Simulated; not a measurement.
# Magnetic state of SrMnSbF from several starts

Wanted: the moments of SrMnSbF and the energy of each order that was tried.

Main program and level: unnamed code; PBEsol; plane-wave spin-polarised DFT, collinear, default PAW files, self-consistent single point.

In doubt: couplings from runs with rigid moments are approximate, which bears on exchange couplings and what follows from them.

### 1. The starting structure

The structure is tetragonal, space group P4/nmm (No. 129). The conventional cell has a = 4.452 Å, b = 4.452 Å, c = 9.604 Å, α = 90.00°, β = 90.00°, γ = 90.00°. Sr has 4 F at 2.57 Å nearest. Mn has 4 Sb at 2.86 Å and 4 Mn at 3.15 Å nearest. Nearest to Sb lie 4 Mn at 2.86 Å. F has 4 Sr at 2.57 Å nearest. Farther neighbours and most contacts between anions are not listed.

### 2. Start 1: ferro ++

The density is converged from the given moments; the state reached depends on that start.

All moments start parallel, the simplest order.

input.yaml reads:

```yaml
crystal:
  lattice:
    - [4.451885, 0.0, 0.0]
    - [0.0, 4.451885, 0.0]
    - [0.0, 0.0, 9.6036]
  atoms:
    - { symbol: Sr, position: [0.0, 0.5, 0.867053] }
    - { symbol: Sr, position: [0.5, 0.0, 0.132947] }
    - { symbol: Mn, position: [0.5, 0.5, 0.5], spin: 3.5 }
    - { symbol: Mn, position: [0.0, 0.0, 0.5], spin: 3.5 }
    - { symbol: Sb, position: [0.0, 0.5, 0.312461] }
    - { symbol: Sb, position: [0.5, 0.0, 0.687539] }
    - { symbol: F, position: [0.5, 0.5, 0.0] }
    - { symbol: F, position: [0.0, 0.0, 0.0] }
magnetization:
  spin_polarized: true
kpoints:
  mp_grid: { grid: [10, 10, 6] }
hamiltonian:
  xc: pbesol
scf:
  occupations: { method: fermi_dirac, width: 0.1 }
  lower_state_search: "off"
checkpoint:
  write: ground.run
  compress: false
  write_wavefunctions: false
  write_every: 100000
```

On the command line:

```sh
$ dft run input.yaml --threads 4 --pin off --max-ram 8192MiB --backend cpu --events-out ev --progress --plain --runs-dir out
```

Numbers of over 12 decimals in the logs are rounded to 6 here.

The log of the run:

```text
Engine: dft, aarch64-unknown-linux-gnu
Pseudopotentials: kind: paw
Pseudopotential: Sr, paw, valence charge 10, recommended cutoff 420 eV (normal), Sr.paw
Pseudopotential: Mn, paw, valence charge 15, recommended cutoff 420 eV (normal), Mn.paw
Pseudopotential: Sb, paw, valence charge 15, recommended cutoff 420 eV (normal), Sb.paw
Pseudopotential: F, paw, valence charge 7, recommended cutoff 420 eV (normal), F.paw
Functional definition: PBEsol
  exchange = pbesol_x
  correlation = pbesol_c
Crystal: 8 atoms, lattice volume = 190.336 Å³
Basis set: ecut = 420 eV, 3729 PW (Γ)
Bands: 61, of which v1, the nominal top of the filled ones, is band 47 counted from 1 (46 counted from 0)
Symmetry: 16 space group operations
Space group: P4/nmm (ITA 129), of the structure as read, at distance tolerance 5.8e-5 Å
Magnetic group: BNS 129.411 (UNI 1071), of the structure as read, at distance tolerance 5.8e-5 Å
k-points: 84 of 600
Non-local potential: Sr, projectors of the file, l = 0: 3, l = 1: 2, l = 2: 2
Non-local potential: Mn, projectors of the file, l = 0: 3, l = 1: 2, l = 2: 3, l = 3: 1
Non-local potential: Sb, projectors of the file, l = 0: 2, l = 1: 2, l = 2: 2, l = 3: 2
Non-local potential: F, projectors of the file, l = 0: 2, l = 1: 2, l = 2: 1
PAW form: soft (Blöchl's): semilocal exchange-correlation on the pseudo side does not see the compensation charge
PAW frozen core: Sr, regenerated for the run's functional, and the local potential with it (the file was generated under x = pbe(κ = 0.804, μ = 0.219515), c = pbe(β = 0.066725))
PAW frozen core: Mn, regenerated for the run's functional, and the local potential with it (the file was generated under x = pbe(κ = 0.804, μ = 0.219515), c = pbe(β = 0.066725))
PAW frozen core: Sb, regenerated for the run's functional, and the local potential with it (the file was generated under x = pbe(κ = 0.804, μ = 0.219515), c = pbe(β = 0.066725))
PAW frozen core: F, regenerated for the run's functional, and the local potential with it (the file was generated under x = pbe(κ = 0.804, μ = 0.219515), c = pbe(β = 0.066725))
PAW one-centre angular grid: Sr, 110 points (default); XC on 64 Gauss nodes
PAW one-centre angular grid: Mn, 590 points (default); XC on 64 Gauss nodes
PAW one-centre angular grid: Sb, 590 points (default); XC on 64 Gauss nodes
PAW one-centre angular grid: F, 110 points (default); XC on 64 Gauss nodes
Initial density: superposition of atomic densities (chi_scale 0.1, normalization cell, long waves of neutral atoms (reshape's long-wave potential 3.33 eV rms, cloud 2.52 Å wide))
Starting moments: Σ|m| = 7 μB on 2 of 8 sites
Initial wavefunctions: pseudopotential atomic-orbital guess
Functional: x = pbesol(κ = 0.804, μ = 0.123457), c = pbesol(β = 0.046)
SCF iter   1: F=—  HF=-29221.898280 eV  |F-HF|=—  |Δ(HF+E_count)|=         —  Δρ=3.83e-1 (↑2.38e-1 ↓3.83e-1)  dr2=1.61e3  dr2_m=2.24e1  M=0.534 μB ∫|m|=0.782 μB  β_m=0.30  ethr=3.10e-3  ⟨swp⟩=10.1  Hψ=49345  notcnv=0  defer=3
preconditioner: auto → Kerker (q_TF=auto, 2.426 Å⁻¹)  [metal: Δε(μ)=0.008 eV  Ē_g=11.565 eV  σ=0.100 eV  W_gap=0.02  n_scr=54 (ndim 8)  ℏωp=19.8 eV  f_vac=0.000  D(μ)=6.85/eV (n_scr^D=54)]
spin=Collinear: Kerker preconditioning applied to the charge; magnetization (m = ρ↑ − ρ↓) channel mixes plain (no charge-response kernel on spin).
SCF iter   2: F=—  HF=-29165.424721 eV  |F-HF|=—  |Δ(HF+E_count)|=    5.65e1  Δρ=1.96e-1 (↑1.96e-1 ↓1.02e-1)  dr2=1.35e2  dr2_m=5.00e0  M=4.777 μB ∫|m|=5.118 μB  β_m=0.30  ethr=3.10e-3  ⟨swp⟩=9.4  Hψ=47047  notcnv=0  defer=137
Mixer restart at iter 2: flushing history
spin-set hold released at iteration 2 (the charge has settled, or the pull on large starting moments outlasts its swing): the magnetisation degrees of freedom join the quasi-Newton model from the next iteration; the mixer history was flushed
SCF iter   3: F=—  HF=-29147.319702 eV  |F-HF|=—  |Δ(HF+E_count)|=    1.81e1  Δρ=4.21e-2 (↑4.21e-2 ↓3.05e-2)  dr2=1.96e1  dr2_m=2.16e-1  M=5.775 μB ∫|m|=6.548 μB  β_m=0.29  ethr=3.10e-3  ⟨swp⟩=6.1  Hψ=30310  notcnv=0  defer=109
SCF iter   4: F=—  HF=-29146.129449 eV  |F-HF|=—  |Δ(HF+E_count)|=    1.19e0  Δρ=2.88e-2 (↑2.03e-2 ↓2.88e-2)  dr2=4.92e0  dr2_m=5.71e-1  M=6.829 μB ∫|m|=7.257 μB  β_m=0.45  ethr=3.10e-3  ⟨swp⟩=2.7  Hψ=17047  notcnv=0  defer=576
SCF iter   5: F=—  HF=-29145.909578 eV  |F-HF|=—  |Δ(HF+E_count)|=   2.20e-1  Δρ=2.11e-2 (↑2.11e-2 ↓1.12e-2)  dr2=3.29e0  dr2_m=3.90e-1  M=7.342 μB ∫|m|=7.751 μB  β_m=0.59  ethr=3.10e-3  ⟨swp⟩=2.6  Hψ=17834  notcnv=0  defer=545
SCF iter   6: F=—  HF=-29145.791737 eV  |F-HF|=—  |Δ(HF+E_count)|=   1.18e-1  Δρ=1.42e-2 (↑1.08e-2 ↓1.42e-2)  dr2=7.39e-1  dr2_m=2.44e-1  M=8.280 μB ∫|m|=8.551 μB  β_m=0.63  ethr=3.10e-3  ⟨swp⟩=3.1  Hψ=12923  notcnv=0  defer=522
SCF iter   7: F=—  HF=-29145.748465 eV  |F-HF|=—  |Δ(HF+E_count)|=   4.33e-2  Δρ=4.07e-3 (↑3.00e-3 ↓4.07e-3)  dr2=2.27e-1  dr2_m=7.89e-3  M=8.768 μB ∫|m|=8.998 μB  β_m=0.79  ethr=7.86e-4  ⟨swp⟩=4.1  Hψ=16563  notcnv=0  defer=448
SCF iter   8: F=—  HF=-29145.718171 eV  |F-HF|=—  |Δ(HF+E_count)|=   3.03e-2  Δρ=3.34e-3 (↑2.46e-3 ↓3.34e-3)  dr2=1.68e-1  dr2_m=7.36e-4  M=8.678 μB ∫|m|=8.919 μB  β_m=0.86  ethr=2.41e-4  ⟨swp⟩=3.1  Hψ=14628  notcnv=0  defer=419
SCF iter   9: F=—  HF=-29145.687389 eV  |F-HF|=—  |Δ(HF+E_count)|=   3.08e-2  Δρ=4.04e-3 (↑1.92e-3 ↓4.04e-3)  dr2=3.69e-2  dr2_m=1.42e-2  M=8.757 μB ∫|m|=8.995 μB  β_m=0.91  ethr=1.79e-4  ⟨swp⟩=3.5  Hψ=14156  notcnv=0  defer=391
SCF iter  10: F=—  HF=-29145.683679 eV  |F-HF|=—  |Δ(HF+E_count)|=   3.71e-3  Δρ=2.86e-3 (↑1.73e-3 ↓2.86e-3)  dr2=7.07e-3  dr2_m=8.80e-3  M=8.770 μB ∫|m|=9.009 μB  β_m=0.95  ethr=3.93e-5  ⟨swp⟩=2.4  Hψ=11392  notcnv=0  defer=329
SCF iter  11: F=—  HF=-29145.685433 eV  |F-HF|=—  |Δ(HF+E_count)|=   1.75e-3  Δρ=2.37e-4 (↑2.32e-4 ↓2.37e-4)  dr2=8.07e-4  dr2_m=2.71e-5  M=8.737 μB ∫|m|=8.975 μB  β_m=0.91  ethr=7.52e-6  ⟨swp⟩=2.0  Hψ=13743  notcnv=0  defer=328
SCF iter  12: F=—  HF=-29145.685319 eV  |F-HF|=—  |Δ(HF+E_count)|=   1.14e-4  Δρ=2.70e-4 (↑8.50e-5 ↓2.70e-4)  dr2=1.91e-4  dr2_m=4.62e-5  M=8.746 μB ∫|m|=8.983 μB  β_m=0.95  ethr=8.59e-7  ⟨swp⟩=2.5  Hψ=16315  notcnv=0  defer=327
SCF iter  13: F=—  HF=-29145.685316 eV  |F-HF|=—  |Δ(HF+E_count)|=   3.50e-6  Δρ=1.03e-4 (↑4.79e-5 ↓1.03e-4)  dr2=5.74e-5  dr2_m=2.20e-6  M=8.745 μB ∫|m|=8.982 μB  β_m=0.98  ethr=2.03e-7  ⟨swp⟩=1.4  Hψ=10313  notcnv=0  defer=324
SCF iter  14: F=—  HF=-29145.685309 eV  |F-HF|=—  |Δ(HF+E_count)|=   7.14e-6  Δρ=4.92e-5 (↑2.65e-5 ↓4.92e-5)  dr2=1.20e-5  dr2_m=4.55e-7  M=8.748 μB ∫|m|=8.983 μB  β_m=0.88  ethr=6.11e-8  ⟨swp⟩=2.2  Hψ=13781  notcnv=0  defer=324
SCF iter  15: F=—  HF=-29145.685307 eV  |F-HF|=—  |Δ(HF+E_count)|=   1.09e-6  Δρ=1.74e-5 (↑8.18e-6 ↓1.74e-5)  dr2=1.46e-6  dr2_m=6.34e-8  M=8.747 μB ∫|m|=8.983 μB  β_m=0.94  ethr=1.28e-8  ⟨swp⟩=1.8  Hψ=10986  notcnv=0  defer=324
SCF iter  16: F=—  HF=-29145.685307 eV  |F-HF|=—  |Δ(HF+E_count)|=   8.61e-8  Δρ=5.68e-6 (↑5.68e-6 ↓5.64e-6)  dr2=1.65e-7  dr2_m=5.97e-10  M=8.747 μB ∫|m|=8.983 μB  β_m=0.81  ethr=1.56e-9  ⟨swp⟩=2.0  Hψ=12721  notcnv=0  defer=324
SCF iter  17: F=-29145.685307 eV  HF=-29145.685307 eV  |F-HF|=8.53e-9  |Δ(HF+E_count)|=   2.98e-8  Δρ=1.62e-6 (↑1.62e-6 ↓1.22e-6)  dr2=1.71e-8  dr2_m=2.53e-10  M=8.747 μB ∫|m|=8.983 μB  ethr=1.06e-10  ⟨swp⟩=13.0  Hψ=39811  notcnv=0
SCF 1 converged in 17 iterations: F = -29145.685307 eV  dr2 = 1.71e-8
  greatest PAW one-centre occupation: 1.003 electrons in one spin orbital (limit 2), on the Mn atom at site 3 (counted from 0), in its partial waves of l = 1
SCF converged after 17 iterations
Magnetization: 8.7470 μB (51.3735 up, 42.6265 down)
Absolute magnetization: 8.9901 μB (∫|ρ↑−ρ↓|, with the PAW one-centre terms)
Spin contamination: 0.2213 ħ² per cell (⟨S²⟩ above its minimum at these occupations)
Per-site moments (μB) at R_I (Å): [(0.0050135, 1.058524), (0.0050135, 1.058524), (4.065841, 1.181119), (4.065841, 1.181119), (-0.023672, 1.181119), (-0.023672, 1.181119), (0.00588792, 1.058524), (0.00588792, 1.058524)]
Free energy (F): -29145.685307 eV
Harris-Foulkes:  -29145.685307 eV  (|F-HF|=8.53e-9)
Internal energy: -29145.561731 eV  (E = F + TS)
E sigma→0 (E₀):  -29145.623519 eV
Entropy (-TS):   -0.123577 eV (-15.447 meV/atom)
Fermi energy:    8.667917 eV
--- Per-component energies (eV) ---
  E_band       = -1252.004751
  E_kinetic    = 1911.681698
  E_local      = -11519.912310  (includes V_loc(G=0)·N_el)
  E_nonlocal   = 1787.973760
  E_hartree    = 4694.495961
  E_xc         = -993.944562
  E_vxc        = -999.603845  (∫ρ·V_xc dr)
  E_paw        = -17230.422966  (= ΣΔE_a)
  E_vpaw       = -1821.149367  (= ΣTr[D̂ρ^β])
  E_aug_tail   = 0.004042  (compensation charges beyond the density's cutoff)
  E_ewald      = -7796.793949
  E_core_change = 1.356595  (= ΣΔE_core)
  E_smearing   = -0.123577  (= −TS)
  E_closure    = 0.000000  (closes the sum)
  Σ components = -29145.685307   (vs F -29145.685307, Δ=0.00e0)
```

Run time: 48 s. Hardware: 4 threads of Arm Neoverse V2, shared host; peak memory 1.4 GiB; 3.1 min of CPU time.

Site moment by atom:

| atom | site moment (μB) |
| --- | --- |
| Sr1 | 0.01 |
| Sr2 | 0.01 |
| Mn3 | 4.07 |
| Mn4 | 4.07 |
| Sb5 | -0.02 |
| Sb6 | -0.02 |
| F7 | 0.01 |
| F8 | 0.01 |

The run ends ferromagnetic, with moments up to 4.07 μB.

### 3. Order 2, typed as antiferro +−

Opposed moments come next; the k mesh has the same density, so that energies compare.

Edit input.yaml of step 2 so:

```diff
@@ -9,3 +9,3 @@
     - { symbol: Mn, position: [0.5, 0.5, 0.5], spin: 3.5 }
-    - { symbol: Mn, position: [0.0, 0.0, 0.5], spin: 3.5 }
+    - { symbol: Mn, position: [0.0, 0.0, 0.5], spin: -3.5 }
     - { symbol: Sb, position: [0.0, 0.5, 0.312461] }
```

The log of the run:

```text
[...]
Crystal: 8 atoms, lattice volume = 190.336 Å³
Basis set: ecut = 420 eV, 3729 PW (Γ)
Bands: 61, of which v1, the nominal top of the filled ones, is band 47 counted from 1 (46 counted from 0)
Symmetry: 8 space group operations
[...]
k-points: 84 of 600 (time reversal used)
[...]
Starting moments: Σ|m| = 7 μB on 2 of 8 sites
Starting magnetic order: antiferromagnet; an inversion exchanges its spin sublattices: spin-degenerate at every k-point
[...]
SCF iter   1: F=—  HF=-29221.915967 eV  |F-HF|=—  |Δ(HF+E_count)|=         —  Δρ=3.18e-1 (↑3.18e-1 ↓3.18e-1)  dr2=1.60e3  dr2_m=2.23e1  M=-0.000 μB ∫|m|=0.593 μB  β_m=0.30  ethr=3.10e-3  ⟨swp⟩=9.8  Hψ=49989  notcnv=0  defer=26
[...]
SCF iter  17: F=-29146.254229 eV  HF=-29146.254229 eV  |F-HF|=2.33e-8  |Δ(HF+E_count)|=   2.59e-8  Δρ=2.08e-6 (↑2.03e-6 ↓2.08e-6)  dr2=4.00e-8  dr2_m=4.42e-10  M=-0.000 μB ∫|m|=8.776 μB  ethr=1.06e-10  ⟨swp⟩=12.6  Hψ=39206  notcnv=0
SCF 1 converged in 17 iterations: F = -29146.254229 eV  dr2 = 4.00e-8
[...]
SCF converged after 17 iterations
Magnetization: -0.0000 μB (47.0000 up, 47.0000 down)
Absolute magnetization: 8.7809 μB (∫|ρ↑−ρ↓|, with the PAW one-centre terms)
[...]
Per-site moments (μB) at R_I (Å): [(8.699591368067054e-9, 1.058524), (8.699591526066983e-9, 1.058524), (4.017666, 1.181119), (-4.017667, 1.181119), (2.8202823809935506e-7, 1.181119), (2.820282377814316e-7, 1.181119), (-0.0036199, 1.058524), (0.00361984, 1.058524)]
Free energy (F): -29146.254229 eV
[...]
Internal energy: -29146.239957 eV  (E = F + TS)
E sigma→0 (E₀):  -29146.247093 eV
Entropy (-TS):   -0.014273 eV (-1.784 meV/atom)
Fermi energy:    8.691019 eV
[...]
```

Wall time 81 s (4 threads); peak memory 1.4 GiB; 5.3 min of CPU time.

Site moment by atom:

| atom | site moment (μB) |
| --- | --- |
| Sr1 | 0.00 |
| Sr2 | 0.00 |
| Mn3 | 4.02 |
| Mn4 | -4.02 |
| Sb5 | 0.00 |
| Sb6 | 0.00 |
| F7 | 0.00 |
| F8 | 0.00 |

The run ends antiferromagnetic, with moments up to 4.02 μB, 71.1 meV an atom below the first run in free energy.

### 4. Start 3: antiferro q=(0,1/2,0) +−+−

Wavevectors q are in fractions of the reciprocal vectors of the first cell as typed.

This order needs a doubled cell of 16 atoms.

input.yaml reads:

```yaml
crystal:
  lattice:
    - [4.451885, 0.0, 0.0]
    - [0.0, 8.90377, 0.0]
    - [0.0, 0.0, 9.6036]
  atoms:
    - { symbol: Sr, position: [0.0, 0.25, 0.867053] }
    - { symbol: Sr, position: [0.0, 0.75, 0.867053] }
    - { symbol: Sr, position: [0.5, 0.0, 0.132947] }
    - { symbol: Sr, position: [0.5, 0.5, 0.132947] }
    - { symbol: Mn, position: [0.5, 0.25, 0.5], spin: 3.5 }
    - { symbol: Mn, position: [0.5, 0.75, 0.5], spin: -3.5 }
    - { symbol: Mn, position: [0.0, 0.0, 0.5], spin: 3.5 }
    - { symbol: Mn, position: [0.0, 0.5, 0.5], spin: -3.5 }
    - { symbol: Sb, position: [0.0, 0.25, 0.312461] }
    - { symbol: Sb, position: [0.0, 0.75, 0.312461] }
    - { symbol: Sb, position: [0.5, 0.0, 0.687539] }
    - { symbol: Sb, position: [0.5, 0.5, 0.687539] }
    - { symbol: F, position: [0.5, 0.25, 0.0] }
    - { symbol: F, position: [0.5, 0.75, 0.0] }
    - { symbol: F, position: [0.0, 0.0, 0.0] }
    - { symbol: F, position: [0.0, 0.5, 0.0] }
magnetization:
  spin_polarized: true
kpoints:
  mp_grid: { grid: [10, 5, 6] }
hamiltonian:
  xc: pbesol
scf:
  occupations: { method: fermi_dirac, width: 0.1 }
  lower_state_search: "off"
checkpoint:
  write: ground.run
  compress: false
  write_wavefunctions: false
  write_every: 100000
```

The log of the run:

```text
[...]
Crystal: 16 atoms, lattice volume = 380.673 Å³
Basis set: ecut = 420 eV, 7419 PW (Γ)
Bands: 122, of which v1, the nominal top of the filled ones, is band 94 counted from 1 (93 counted from 0)
Symmetry: 4 space group operations
[...]
k-points: 96 of 300
[...]
Starting moments: Σ|m| = 14 μB on 4 of 16 sites
[...]
Free energy (F): -58292.056477 eV
[...]
Internal energy: -58291.942511 eV  (E = F + TS)
E sigma→0 (E₀):  -58291.999494 eV
Entropy (-TS):   -0.113966 eV (-7.123 meV/atom)
Fermi energy:    8.688338 eV
[...]
[key lines of the parts left out:]
SCF converged after 15 iterations
Magnetization: 0.0000 μB (94.0000 up, 94.0000 down)
```

Wall time 1.7 min (4 threads); peak memory 4.6 GiB; 6.7 min of CPU time.

Site moment by atom:

| atom | site moment (μB) |
| --- | --- |
| Sr1 | 0.00 |
| Sr2 | 0.00 |
| Sr3 | 0.00 |
| Sr4 | 0.00 |
| Mn5 | 4.03 |
| Mn6 | -4.03 |
| Mn7 | 4.03 |
| Mn8 | -4.03 |
| Sb9 | 0.00 |
| Sb10 | 0.00 |
| Sb11 | 0.00 |
| Sb12 | 0.00 |
| F13 | 0.00 |
| F14 | 0.00 |
| F15 | 0.00 |
| F16 | 0.00 |

The run ends antiferromagnetic, with moments up to 4.03 μB, 42.9 meV an atom below the first run in free energy.

### 5. Start 4: antiferro q=(1/2,1/2,0) +−+−

The density is converged from the given moments; the state reached depends on that start.

The cell is doubled to 16 atoms to hold this order.

This run holds the same structure in another cell (a 4.452 → 8.904 Å, b 8.904 → 6.296 Å, γ 90.0 → 45.0°).

input.yaml reads:

```yaml
crystal:
  lattice:
    - [8.90377, 0.0, 0.0]
    - [4.451885, 4.451885, 0.0]
    - [0.0, 0.0, 9.6036]
  atoms:
    - { symbol: Sr, position: [0.75, 0.5, 0.867053] }
    - { symbol: Sr, position: [0.25, 0.5, 0.867053] }
    - { symbol: Sr, position: [0.25, 0.0, 0.132947] }
    - { symbol: Sr, position: [0.75, 0.0, 0.132947] }
    - { symbol: Mn, position: [0.0, 0.5, 0.5], spin: 3.5 }
    - { symbol: Mn, position: [0.5, 0.5, 0.5], spin: -3.5 }
    - { symbol: Mn, position: [0.0, 0.0, 0.5], spin: 3.5 }
    - { symbol: Mn, position: [0.5, 0.0, 0.5], spin: -3.5 }
    - { symbol: Sb, position: [0.75, 0.5, 0.312461] }
    - { symbol: Sb, position: [0.25, 0.5, 0.312461] }
    - { symbol: Sb, position: [0.25, 0.0, 0.687539] }
    - { symbol: Sb, position: [0.75, 0.0, 0.687539] }
    - { symbol: F, position: [0.0, 0.5, 0.0] }
    - { symbol: F, position: [0.5, 0.5, 0.0] }
    - { symbol: F, position: [0.0, 0.0, 0.0] }
    - { symbol: F, position: [0.5, 0.0, 0.0] }
magnetization:
  spin_polarized: true
kpoints:
  mp_grid: { grid: [5, 10, 6] }
hamiltonian:
  xc: pbesol
scf:
  occupations: { method: fermi_dirac, width: 0.1 }
  lower_state_search: "off"
checkpoint:
  write: ground.run
  compress: false
  write_wavefunctions: false
  write_every: 100000
```

The log of the run:

```text
[...]
Crystal: 16 atoms, lattice volume = 380.673 Å³
Basis set: ecut = 420 eV, 7429 PW (Γ)
Bands: 122, of which v1, the nominal top of the filled ones, is band 94 counted from 1 (93 counted from 0)
Symmetry: 8 space group operations
[...]
k-points: 72 of 300
[...]
Starting moments: Σ|m| = 14 μB on 4 of 16 sites
[...]
Free energy (F): -58292.176486 eV
[...]
Internal energy: -58292.131231 eV  (E = F + TS)
E sigma→0 (E₀):  -58292.153858 eV
Entropy (-TS):   -0.045255 eV (-2.828 meV/atom)
Fermi energy:    8.579152 eV
[...]
[key lines of the parts left out:]
SCF converged after 15 iterations
Magnetization: 0.0000 μB (94.0000 up, 94.0000 down)
```

The job ended after 79 s (4 threads; peak memory 3.8 GiB).

The run ends antiferromagnetic, with moments up to 4.02 μB, 50.4 meV an atom below the first run in free energy.

### 6. Energies of the orders

Lowest of the starts tried; no proof of the ground state. Ranking, by row:

| typed order | final state | order kept | energy over the lowest (meV an atom) | energy (meV a magnetic atom) | largest moment (μB) | net moment (μB a cell) | atoms |
| --- | --- | --- | --- | --- | --- | --- | --- |
| antiferro +- | antiferromagnetic | yes | 0 | 0 | 4.018 | 0 | 8 |
| antiferro q=(1/2,1/2,0) +-+- | antiferromagnetic | yes | 20.75 | 82.99 | 4.024 | 0 | 16 |
| antiferro q=(0,1/2,0) +-+- | antiferromagnetic | yes | 28.25 | 113 | 4.027 | 0 | 16 |
| ferro ++ | ferromagnetic | yes | 71.11 | 284.5 | 4.066 | 8.747 | 8 |

### 7. Check by the couplings

Couplings from a run on the lowest state (rigid moments), the nearest shells, then any above a tenth of the largest J:

| pair | distance (Å) | mean J (meV) | range within the shell (meV) |
| --- | --- | --- | --- |
| Mn–Mn | 3.15 | -39.3 | 0 |
| Mn–Mn | 4.45 | -13.7 | 0 |
| Mn–Mn | 6.30 | 1.02 | 0 |
| Mn–Mn | 7.04 | 0.671 | 0 |
| Mn–Mn | 8.90 | 0.525 | 0 |
| Mn–Mn | 9.44 | 0.0349 | 0 |
| Mn–Mn | 9.60 | -0.00261 | 0 |
| Mn–Mn | 9.95 | 0.0752 | 0 |

With E = −Σ J e·e over ordered pairs, summed pair by pair out to 11.48 Å, the orders cost (meV a magnetic atom):

| typed order | self-consistent | from the couplings |
| --- | --- | --- |
| antiferro +- | 0.0 | 0.0 |
| antiferro q=(1/2,1/2,0) +-+- | 83.0 | 41.9 |
| antiferro q=(0,1/2,0) +-+- | 113.0 | 104.0 |
| ferro ++ | 284.5 | 300.8 |

### 8. What came out

- lowest state found: antiferromagnetic (typed antiferro +−)
- largest site moment in that state: 4.02 μB
- net moment a cell in that state: 0 μB
- next state: antiferromagnetic, 83.0 meV a magnetic atom higher

In words: Of the runs that finished, the antiferromagnetic state from the start «antiferro +−» lies lowest, with moments up to 4.02 μB, 83 meV a magnetic atom below the next, another antiferromagnetic state. The moments on Mn change by no more than 2 % between the orders, so they keep their size. A coupling run on the lowest state with moments reads a negative rotation (-0.038 meV a cell at q = (0.00, 0.00, -0.50) of its cell, a point of a coarse mesh), so another order, collinear or not, may lie lower; for orders in the ranking the self-consistent energies outweigh this reading. The couplings rank the orders as the self-consistent runs do; the largest miss is 41.1 meV, on an order at 83.0 meV.

Caveats: Only free energies at a smearing of 0.1 eV are compared; with states at the Fermi level the differences shift at zero width. Only 4 distinct end states were reached, which is no proof of the ground state: further patterns and wavevectors are not in the ranking. The cell is a computed entry of a database, at its computed volume; whether it is the phase that this substance takes at low temperature was not checked, so the results belong to this structure alone. The program's own search for lower states was off in the run that this rests on.

[Logs and program files are shortened in this print: banners, set-up blocks, solver, clock and traceback lines can be left out without a mark of their own.]

[Logs are printed without paths, hosts, clocks, repeated set-up lines and the standing remarks that a program may print on its own settings, such as how far it seeks lower states.]

[Hosts, paths, dates, database ids (printed as entryN), source tags and the programs' standing remarks are cut or masked in the printed files.]

[Where a cell is said to come from a database of computed structures, the database is the Materials Project.]
